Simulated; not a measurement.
# ZrBrN (layers cut from the bulk crystal): the gap up the ladder of methods

Wanted: a ladder of band gaps for ZrBrN (layers cut from the bulk crystal), from density functionals to G0W0.

Program: an electronic-structure code. Level of theory: density functionals, hybrids and G0W0, plane waves, PAW. Results are calculated unless marked as measured.

## Step 1: Starting point

The cell holds 12 atoms: 4 Br, 4 Zr and 4 N. Its edges and angles: a = 3.635 Å, b = 3.635 Å, c = 55.800 Å, α = 90.0°, β = 90.0°, γ = 120.0°. It derives from ZrBrN. Regions: layer 1, 6 atoms (2 Br, 2 Zr and 2 N); layer 2, 6 atoms (2 Br, 2 Zr and 2 N). Vacuum lies along c.

The structure was relaxed with PBE-D3(BJ). At the settings of the band run the largest force is still 0.12 eV/Å. The runs that relaxed it are not among those shown. The default PAW set here is soft_2. Its files were made with PBE. The Coulomb interaction is cut off across the vacuum.

## Step 2: PBE on the 6×6×1 mesh

Levels along a band path and on the mesh show where this functional puts the band edges.

This step: DFT, PBE, plane waves, PAW.

Contents of input.yaml:

```yaml
crystal:
  lattice:
    - [3.6347174563, 1.0e-10, 0.0]
    - [-1.8173587282, 3.1477576527, 0.0]
    - [0.0, 0.0, 55.8]
  atoms:
    - { symbol: Br, position: [0.6076301933, 0.3923698067, 0.3537581627] }
    - { symbol: Zr, position: [0.9409635267, 0.0590364733, 0.3893191764] }
    - { symbol: "N", position: [0.27429686, 0.72570314, 0.3970619438] }
    - { symbol: "N", position: [0.9409635267, 0.0590364733, 0.4281255947] }
    - { symbol: Zr, position: [0.27429686, 0.72570314, 0.4358653551] }
    - { symbol: Br, position: [0.6076301933, 0.3923698067, 0.471304334] }
    - { symbol: Br, position: [0.9409635267, 0.0590364733, 0.528695666] }
    - { symbol: Zr, position: [0.27429686, 0.72570314, 0.5641346449] }
    - { symbol: "N", position: [0.6076301933, 0.3923698067, 0.5718744053] }
    - { symbol: "N", position: [0.27429686, 0.72570314, 0.6029380562] }
    - { symbol: Zr, position: [0.6076301933, 0.3923698067, 0.6106808236] }
    - { symbol: Br, position: [0.9409635267, 0.0590364733, 0.6462418373] }
  periodic: [true, true, false]
kpoints:
  mp_grid: { grid: [6, 6, 1] }
  band_path:
    path:
      - [0, 0, 0]
      - [0.5, 0, 0]
      - [0.3333333333333, 0.3333333333333, 0]
      - [0, 0, 0]
    npoints: 10
hamiltonian:
  xc: pbe
scf:
  occupations: { method: fermi_dirac, width: 0.02 }
  n_extra_bands: 8
output:
  eigenvalues: true
  forces: true
  stress: true
  write_density: true
  write_potential: true
  elf: true
  volumetric_format: npy
```

Launch:

```
> dft run input.yaml --threads 4 --pin off --max-ram 17510MiB --backend cpu --events-out ev --progress --plain --runs-dir out
```

Numbers of over 12 decimals in the logs are rounded to 6 here.

The log of the run:

```text
scf.n_extra_bands = 8 over 48 filled bands (N_el = 96.0): the run solves 56 bands
Engine: dft, aarch64-unknown-linux-gnu
Pseudopotentials: kind: paw
Pseudopotential: Br, paw, valence charge 7, recommended cutoff 420 eV (normal), Br.paw
Pseudopotential: Zr, paw, valence charge 12, recommended cutoff 420 eV (normal), Zr.paw
Pseudopotential: N, paw, valence charge 5, recommended cutoff 420 eV (normal), N.paw
Functional definition: PBE
  parameter kappa = 0.804
  parameter beta = 0.066725
  exchange = pbe_x(kappa = kappa, mu = beta*pi^2/3)
  correlation = pbe_c(beta = beta)
Crystal: 12 atoms, lattice volume = 638.420 Å³
Basis set: ecut = 420 eV, 12295 PW (Γ), exchange–correlation on 50×50×750 points (8 copies of the dense FFT grid, shifted against one another)
Bands: 56, of which v1, the nominal top of the filled ones, is band 48 counted from 1 (47 counted from 0)
Symmetry: 12 space group operations
Space group: P-3m1 (ITA 164), of the structure as read, at distance tolerance 8.6e-5 Å
k-points: 7 of 36
Non-local potential: Br, projectors of the file, l = 0: 2, l = 1: 2, l = 2: 2
Non-local potential: Zr, projectors of the file, l = 0: 3, l = 1: 2, l = 2: 2, l = 3: 2
Non-local potential: N, projectors of the file, l = 0: 2, l = 1: 2, l = 2: 1
PAW form: soft (Blöchl's): semilocal exchange-correlation on the pseudo side does not see the compensation charge
PAW one-centre angular grid: Br, 110 points (default); XC on 64 Gauss nodes
PAW one-centre angular grid: Zr, 590 points (default); XC on 64 Gauss nodes
PAW one-centre angular grid: N, 110 points (default); XC on 64 Gauss nodes
Initial density: superposition of atomic densities (neutral atoms: chi_scale 0, normalization atom), corrected by the library's trained network
Initial wavefunctions: pseudopotential atomic-orbital guess
Functional: x = pbe(κ = 0.804, μ = 0.219515), c = pbe(β = 0.066725)
SCF iter   1: F=—  HF=-29423.834468 eV  |F-HF|=—  |Δ(HF+E_count)|=         —  Δρ=1.86e-3  dr2=4.06e-2  ethr=1.77e-3  ⟨swp⟩=13.1  Hψ=2568  notcnv=0
preconditioner: auto → Resta (q_TF=auto, 1.990 Å⁻¹)  ε∞=2.8  [insulator: Δε(μ)=1.537 eV  Ē_g=8.694 eV  σ=0.020 eV  W_gap=1.00  n_scr=34 (ndim 8)  ℏωp=11.8 eV  f_vac=0.645  D(μ)=0.00/eV (n_scr^D=0)  ε∞_Penn≈2.8  vacuum switching on, ρ_ref=5.5e-3 e/Å³]
SCF iter   2: F=—  HF=-29423.838336 eV  |F-HF|=—  |Δ(HF+E_count)|=   3.87e-3  Δρ=1.12e-3  dr2=1.22e-2  ethr=4.23e-5  ⟨swp⟩=4.6  Hψ=975  notcnv=0  defer=26
SCF iter   3: F=—  HF=-29423.838554 eV  |F-HF|=—  |Δ(HF+E_count)|=   2.18e-4  Δρ=6.17e-4  dr2=1.32e-3  ethr=1.27e-5  ⟨swp⟩=2.9  Hψ=679  notcnv=0  defer=26
SCF iter   4: F=—  HF=-29423.840637 eV  |F-HF|=—  |Δ(HF+E_count)|=   2.08e-3  Δρ=2.24e-4  dr2=3.56e-4  ethr=1.38e-6  ⟨swp⟩=3.1  Hψ=880  notcnv=0  defer=26
SCF iter   5: F=—  HF=-29423.840813 eV  |F-HF|=—  |Δ(HF+E_count)|=   1.76e-4  Δρ=5.98e-5  dr2=2.61e-5  ethr=3.70e-7  ⟨swp⟩=2.9  Hψ=718  notcnv=0  defer=26
SCF iter   6: F=—  HF=-29423.840740 eV  |F-HF|=—  |Δ(HF+E_count)|=   7.34e-5  Δρ=2.33e-5  dr2=4.92e-6  ethr=2.72e-8  ⟨swp⟩=3.4  Hψ=927  notcnv=0  defer=26
SCF iter   7: F=—  HF=-29423.840742 eV  |F-HF|=—  |Δ(HF+E_count)|=   2.48e-6  Δρ=9.41e-6  dr2=7.81e-7  ethr=5.13e-9  ⟨swp⟩=2.7  Hψ=714  notcnv=0  defer=26
SCF iter   8: F=—  HF=-29423.840743 eV  |F-HF|=—  |Δ(HF+E_count)|=   6.58e-7  Δρ=5.14e-6  dr2=2.27e-7  ethr=8.13e-10  ⟨swp⟩=3.1  Hψ=794  notcnv=0  defer=26
SCF iter   9: F=-29423.840743 eV  HF=-29423.840743 eV  |F-HF|=3.79e-9  |Δ(HF+E_count)|=   1.92e-7  Δρ=1.50e-6  dr2=1.92e-8  ethr=1.04e-10  ⟨swp⟩=27.3  Hψ=4743  notcnv=0
SCF 1 converged in 9 iterations: F = -29423.840743 eV  dr2 = 1.92e-8
[...]
NSCF: frozen V_eff on 31 k-points
SCF converged after 9 iterations
Free energy (F): -29423.840743 eV
Harris-Foulkes:  -29423.840743 eV  (|F-HF|=3.79e-9)
Internal energy: -29423.840743 eV  (E = F + TS)
E sigma→0 (E₀):  -29423.840743 eV
Fermi energy:    -5.406923 eV
--- Per-component energies (eV) ---
  E_band       = -1954.278749
  E_kinetic    = 2399.056448
  E_local      = -577763.576882  (includes V_loc(G=0)·N_el)
  E_nonlocal   = 773.869852
  E_hartree    = 287284.682198
  E_xc         = -1952.956243
  E_vxc        = -1493.993227  (∫ρ·V_xc dr)
  E_paw        = -21307.864745  (= ΣΔE_a)
  E_vpaw       = -438.997956  (= ΣTr[D̂ρ^β])
  E_aug_tail   = 0.000496  (compensation charges beyond the density's cutoff)
  E_ewald      = 281142.948133
  E_smearing   = -0.000000  (= −TS)
  E_closure    = -0.000000  (closes the sum)
  Σ components = -29423.840743   (vs F -29423.840743, Δ=0.00e0)
--- Forces (eV/Å), atoms counted from 1 ---
  atom   1  Br    -0.00000000    -0.00000000    -0.12202350
  atom   2  Zr    -0.00000000    -0.00000000    -0.08999044
  atom   3  N      0.00000000     0.00000000    -0.02041002
  atom   4  N     -0.00000000    -0.00000000     0.01195001
  atom   5  Zr     0.00000000     0.00000000     0.03414146
  atom   6  Br     0.00000000     0.00000000     0.03092083
  atom   7  Br     0.00000000    -0.00000000    -0.03092083
  atom   8  Zr    -0.00000000    -0.00000000    -0.03414146
  atom   9  N      0.00000000     0.00000000    -0.01195001
  atom  10  N     -0.00000000    -0.00000000     0.02041002
  atom  11  Zr     0.00000000     0.00000000     0.08999044
  atom  12  Br     0.00000000     0.00000000     0.12202350
  max |Σ_I F_I| component: 1.06e-16 eV/Å
--- 2D stress c σ (N/m, compression-positive) ---
        5.143773       0.000000       0.000000
        0.000000       5.143773       0.000000
        0.000000       0.000000       0.000000
  P = ½ c Tr σ = 5.1438 N/m
--- Band table (eV; the first three rows and the last of 7) ---
  k-point 0: bands = [... 44 lower, -6.7748, -6.7748, -6.3876, -6.1727, -3.5839, -3.5839, -3.5821, -3.5821, ... 4 higher]
  k-point 1: bands = [... 44 lower, -7.0350, -6.9795, -6.4427, -6.4039, -3.3983, -3.3888, -3.3078, -3.2580, ... 4 higher]
  k-point 2: bands = [... 44 lower, -7.3938, -7.3361, -6.9638, -6.8934, -3.1206, -3.0961, -2.8518, -2.7597, ... 4 higher]
  k-point 6: bands = [... 44 lower, -7.7348, -7.7348, -6.6590, -6.6590, -4.6134, -4.6134, -3.5066, -3.5066, ... 4 higher]
```

It took 16 s on 4 threads of Arm Neoverse V1, shared host; peak memory 1.5 GiB; 62 s of CPU time.

Numbers from this step:

```yaml
filled_bands: 48
gap: 1.559 eV
valence_top_at: Γ
conduction_bottom_at: K
least_direct_gap: 2.046 eV
cell_height: 55.80 Å
thickness_between_outer_atoms: 16.32 Å
ionisation_potential_top_face: 6.173 eV
electron_affinity_top_face: 4.613 eV
```

Over mesh and path the gap is 1.559 eV, from k = Γ to k = (0.333, 0.333, 0.000). The least direct gap found is 2.046 eV, at k = (0.333, 0.333, 0.000).

## Step 3: PBE+SOC on the 6×6×1 mesh

This run has two-component orbitals with spin-orbit coupling.

This step: DFT, PBE with spin-orbit coupling, plane waves, PAW.

input.yaml: that of step 2 with these lines changed.

```diff
@@ -22,8 +22,4 @@
   band_path:
-    path:
-      - [0, 0, 0]
-      - [0.5, 0, 0]
-      - [0.3333333333333, 0.3333333333333, 0]
-      - [0, 0, 0]
-    npoints: 10
+    path: [[0.0, 0.0, 0.0], [0.5, 0.0, 0.0], [0.3333333333, 0.3333333333, 0.0]]
+    npoints: 1
 hamiltonian:
@@ -31,4 +27,7 @@
 scf:
-  occupations: { method: fermi_dirac, width: 0.02 }
-  n_extra_bands: 8
+  occupations: { method: fixed }
+  n_extra_bands: 16
+magnetization:
+  noncollinear: true
+  spin_orbit: true
 output:
@@ -37,5 +36 @@
   stress: true
-  write_density: true
-  write_potential: true
-  elf: true
-  volumetric_format: npy
```

The log of the run:

```text
[...]
non-collinear run that drives no moment, with spin-orbit: no starting moment large enough to seed its density (crystal.atoms[].spin), no starting occupations that ask for one, no magnetisation constraint and no magnetic field, so the semilocal B_xc is pinned to zero
Crystal: 12 atoms, lattice volume = 638.420 Å³
Basis set: ecut = 420 eV, 12295 PW (Γ), exchange–correlation on 50×50×750 points (8 copies of the dense FFT grid, shifted against one another)
Bands: 112, of which v1, the nominal top of the filled ones, is band 96 counted from 1 (95 counted from 0)
Symmetry: 12 space group operations + 12 with time reversal
[...]
k-points: 7 of 36
Projection manifold: j_resolved (fully-relativistic pseudo-atomic orbitals)
[...]
atom   8  Zr    -0.00000000    -0.00000000    -0.02994052
  atom   9  N      0.00000000     0.00000000    -0.01276686
  atom  10  N     -0.00000000    -0.00000000     0.02139218
  atom  11  Zr     0.00000000     0.00000000     0.08560601
  atom  12  Br     0.00000000     0.00000000     0.12521489
  max |Σ_I F_I| component: 2.78e-17 eV/Å
--- 2D stress c σ (N/m, compression-positive) ---
        5.143953       0.000000       0.000000
        0.000000       5.143953       0.000000
        0.000000       0.000000       0.000000
  P = ½ c Tr σ = 5.1440 N/m
--- Band table (eV; the first three rows and the last of 7) ---
  k-point 0: bands = [... 92 lower, -6.3674, -6.3674, -6.1498, -6.1498, -3.5900, -3.5900, -3.5882, -3.5882, ... 12 higher]
  k-point 1: bands = [... 92 lower, -6.4203, -6.4203, -6.3813, -6.3813, -3.3929, -3.3929, -3.3833, -3.3833, ... 12 higher]
  k-point 2: bands = [... 92 lower, -6.9382, -6.9382, -6.8725, -6.8725, -3.1166, -3.1166, -3.0923, -3.0923, ... 12 higher]
  k-point 6: bands = [... 92 lower, -6.6530, -6.6530, -6.6528, -6.6528, -4.6089, -4.6089, -4.6084, -4.6084, ... 12 higher]
[key lines of the parts left out:]
SCF converged after 12 iterations
Magnetization: |M| = 0.0000 μB,  M = (+0.0000, +0.0000, +0.0000) μB
Free energy (F): -29428.695125 eV
Fermi energy:    -6.149818 eV
```

Run time: 90 s. Hardware: 4 threads; peak memory 4.3 GiB; 5.9 min of CPU time.

Numbers from this step:

| Item | Value |
| --- | --- |
| gap | 1.541 eV |
| valence top at | Γ |
| conduction bottom at | K |
| least direct gap | 2.044 eV |
| cell height | 55.80 Å |
| thickness between outer atoms | 16.32 Å |
| ionisation potential (top face) | 6.150 eV |
| electron affinity (top face) | 4.609 eV |

Over mesh and listed points the gap is 1.541 eV, from k = Γ to k = (0.333, 0.333, 0.000). The least direct gap found is 2.044 eV, at k = (0.333, 0.333, 0.000). PBE+SOC against PBE: 1.541 − 1.559 = −0.018 eV, with the same mesh, set of files (read in its fully relativistic form for the spin-orbit run) and cutoff, and both edges at the same k points. The spin-orbit run sees mesh and listed points alone, so its gap is an upper bound: the coupling can move an edge off these points, and the change over the zone, its sign included where it is small, is not known.

## Step 4: HSE06 on the 6×6×1 mesh

HSE06 mixes in a quarter of exact exchange at short range.

This step: DFT, HSE06, plane waves, PAW.

input.yaml: that of step 3 with these lines changed.

```diff
@@ -25,12 +25,7 @@
 hamiltonian:
-  xc: pbe
+  xc: hse06
 scf:
   occupations: { method: fixed }
-  n_extra_bands: 16
-magnetization:
-  noncollinear: true
-  spin_orbit: true
+  n_extra_bands: 8
 output:
   eigenvalues: true
-  forces: true
-  stress: true
```

The log of the run:

```text
[...]
davidson cushion auto → on  (no smearing: the cushion is to keep the highest requested band from converging to the state above it; pin scf.eigensolver.cushion to override)
Crystal: 12 atoms, lattice volume = 638.420 Å³
Basis set: ecut = 420 eV, 12295 PW (Γ)
Bands: 56, of which v1, the nominal top of the filled ones, is band 48 counted from 1 (47 counted from 0)
Symmetry: 12 space group operations
[...]
k-points: 7 of 36
[...]
k-point 0: bands = [... 44 lower, -7.5851, -7.5851, -7.1169, -6.8916, -3.1856, -3.1856, -3.1838, -3.1838, ... 4 higher]
  k-point 1: bands = [... 44 lower, -7.8584, -7.7992, -7.1901, -7.1455, -3.0087, -2.9992, -2.9459, -2.8957, ... 4 higher]
  k-point 2: bands = [... 44 lower, -8.2482, -8.1851, -7.7719, -7.7036, -2.7162, -2.6904, -2.4742, -2.3757, ... 4 higher]
  k-point 6: bands = [... 44 lower, -8.6430, -8.6430, -7.4960, -7.4960, -4.4267, -4.4267, -3.1673, -3.1673, ... 4 higher]
  the weakly bound empty levels are not read free of the cell's end (exact_exchange)
[key lines of the parts left out:]
Free energy (F): -29441.160362 eV
Fermi energy:    -6.891569 eV
```

The job ended after 6.2 min (4 threads; peak memory 13 GiB).

Numbers from this step:

* gap: 2.465 eV
* valence top at: Γ
* conduction bottom at: K
* least direct gap: 3.069 eV
* ionisation potential (top face): 6.891 eV
* electron affinity (top face): 4.427 eV
* exact-exchange fraction: 0.25

Over mesh and listed points the gap is 2.465 eV, from k = Γ to k = (0.333, 0.333, 0.000). The least direct gap found is 3.069 eV, at k = (0.333, 0.333, 0.000). HSE06 against PBE: 2.465 − 1.559 = +0.906 eV, with the same mesh, files and cutoff, and both edges at the same k points.

## Step 5: G0W0@PBE, 6×6×1 mesh, 437 empty bands, screening to 45 eV

G0W0 replaces the xc potential by a self-energy built once from the orbitals of the start. Levels are corrected in the window of bands that the input names, at points of the mesh.

This step: G0W0 on PBE, plane waves, PAW.

input.yaml: that of step 4 with these lines changed.

```diff
@@ -21,11 +21,12 @@
   mp_grid: { grid: [6, 6, 1] }
-  band_path:
-    path: [[0.0, 0.0, 0.0], [0.5, 0.0, 0.0], [0.3333333333, 0.3333333333, 0.0]]
-    npoints: 1
 hamiltonian:
-  xc: hse06
+  xc: pbe
 scf:
   occupations: { method: fixed }
-  n_extra_bands: 8
-output:
-  eigenvalues: true
+  convergence: { dr2_threshold: 1.0e-10 }
+gw:
+  n_empty_bands: 437
+  ecut_chi: 45.0
+  qp_bands: [v4, c4]
+  qp_kpoints: band_edges
+  screening: { model: contour_deformation }
```

The log of the run:

```text
[...]
Crystal: 12 atoms, lattice volume = 638.420 Å³
Basis set: ecut = 420 eV, 12295 PW (Γ)
Bands: 60, of which v1, the nominal top of the filled ones, is band 48 counted from 1 (47 counted from 0)
Symmetry: 12 space group operations
[...]
k-points: 7 of 36
[...]
0    52     -3.5819   -10.5535    -4.7759   -16.5296  0.7792    -2.3553    -2.3817  root
[...]
6    49     -4.6132   -11.3109    -3.6645   -16.0492  0.7906    -3.5237    -3.5395  root
     6    50     -4.6132   -11.3109    -3.6645   -16.0492  0.7906    -3.5237    -3.5395  root
     6    51     -3.5064   -10.4854    -4.5277   -16.1379  0.7832    -2.3591    -2.3817  root
     6    52     -3.5064   -10.4854    -4.5277   -16.1379  0.7832    -2.3591    -2.3817  root
[key lines of the parts left out:]
SCF converged after 12 iterations
Free energy (F): -29423.841455 eV
Fermi energy:    -6.172582 eV
```

Elapsed: 7.3 min, on 4 threads; peak memory 4.6 GiB; 29 min of CPU time.

Numbers from this step:

| Property | Result |
| --- | --- |
| bands summed | 485 |
| plane waves in the screening matrix | 355 |
| G0W0 gap over the corrected points | 2.592 eV |
| k of the valence top | 0, 0, 0 |
| k of the conduction bottom | 0.3333, 0.3333, 0 |
| starting gap on the mesh | 1.559 eV |
| Z at the valence top | 0.7692 |
| Z at the conduction bottom | 0.7906 |
| least direct G0W0 gap over the corrected points | 2.954 eV |

Over 6 of 7 irreducible mesh points the G0W0 gap is 2.592 eV, from k = Γ to k = (0.333, 0.333, 0.000). The PBE gap of this run on the mesh is 1.559 eV. The two states that bound the G0W0 gap lie that far apart at the start, so the correction of the gap is 2.592 − 1.559 = +1.033 eV.

## Step 6: All levels together

Each gap is the least one over the points named; times are wall times on shared hosts, not benchmarks. A G0W0 time includes the run's own self-consistent start. Runs with listed points see these and the mesh alone, so an edge that moves elsewhere is missed. Rows marked * are further runs, not shown as steps, whose inputs differ from the G0W0 step on the same start in the columns given; solver thresholds can differ too.

| level | mesh | files, cutoff | bands summed, screening | points | gap (eV) | valence top | conduction bottom | least direct gap (eV) | time |
| --- | --- | --- | --- | --- | --- | --- | --- | --- | --- |
| PBE | 6×6×1 | soft_2 PAW, 420 eV | - | mesh and path | 1.559 | Γ | (0.333, 0.333, 0.000) | 2.046 | 16 s |
| PBE+SOC | 6×6×1 | soft_2 PAW, 420 eV | - | mesh and listed points | 1.541 | Γ | (0.333, 0.333, 0.000) | 2.044 | 90 s |
| HSE06 | 6×6×1 | soft_2 PAW, 420 eV | - | mesh and listed points | 2.465 | Γ | (0.333, 0.333, 0.000) | 3.069 | 6.2 min |
| G0W0@PBE* | 6×6×1 | soft_2 PAW, 420 eV | 229, 25 eV | 6 of 7 irreducible mesh points | 2.757 | Γ | (0.333, 0.333, 0.000) | 3.143 | 3 min |
| G0W0@PBE | 6×6×1 | soft_2 PAW, 420 eV | 485, 45 eV | 6 of 7 irreducible mesh points | 2.592 | Γ | (0.333, 0.333, 0.000) | 2.954 | 7.3 min |

## Step 7: What came out

```
PBE, over mesh and path                                          : 1.559 eV
PBE+SOC, over mesh and listed points                             : 1.541 eV
HSE06, over mesh and listed points                               : 2.465 eV
G0W0@PBE (485 bands, 6×6×1), over 6 of 7 irreducible mesh points : 2.592 eV
known limits                                                     : finite bands, screening cutoff and k mesh; no spin-orbit coupling in G0W0; screening cutoff under 40 eV in some runs
```

**Reading.** The rows run from 1.541 eV (PBE+SOC) to 2.757 eV (G0W0@PBE (229 bands, 6×6×1)). They differ in bands and screening cutoff of G0W0 and the points over which the gap was sought as well as in level, so only pairs that share these are like for like. PBE+SOC against PBE: 1.541 − 1.559 = −0.018 eV, with the same mesh, set of files (read in its fully relativistic form for the spin-orbit run) and cutoff, and both edges at the same k points. The spin-orbit run sees mesh and listed points alone, so its gap is an upper bound: the coupling can move an edge off these points, and the change over the zone, its sign included where it is small, is not known. HSE06 against PBE: 2.465 − 1.559 = +0.906 eV, with the same mesh, files and cutoff, and both edges at the same k points. G0W0@PBE (485 bands, 6×6×1) moves the gap of its own start on the mesh by 2.592 − 1.559 = +1.033 eV, between the same two levels. Both edges that PBE shows over mesh and path lie at k points where levels were corrected. Levels at other points were not corrected, so a lower G0W0 gap elsewhere in the zone is not ruled out. What spin-orbit coupling does to the G0W0 levels was not computed, so no sum with the G0W0 gap is formed. For G0W0@PBE: from 229 bands and 25 eV to 485 bands and 45 eV the gap moves by 2.592 − 2.757 = −0.165 eV; bands and screening cutoff rise together, so their parts are not told apart. Two runs can't test a law of convergence, so the limit is not known. The G0W0 runs are scalar-relativistic. No pair of G0W0 runs that differ in the mesh alone is shown (6×6×1 is a supercell whose nearest images lie 22 Å apart), so the error from the mesh is not known here. G0W0 is shown with one set of atomic data (soft_2 PAW), so the error from the files is not known here. A screening cutoff under 40 eV is crude: G0W0@PBE with 229 bands at 25 eV.

[Paths, hosts, dates, memory and timing lines, banners, echoed tables and standing remarks are left out of the program output.]

[Logs are printed without paths, hosts, clocks, repeated set-up lines and the standing remarks that a program may print on its own settings, such as how far it seeks lower states.]

[Runs of the session that timed out or met a known fault of the program may be left out.]

[Cells called generated may have been cut or substituted from an entry of the Crystallography Open Database or the Materials Project.]

[Hosts, paths, dates, database ids (printed as entryN), source tags and the programs' standing remarks are cut or masked in the printed files.]
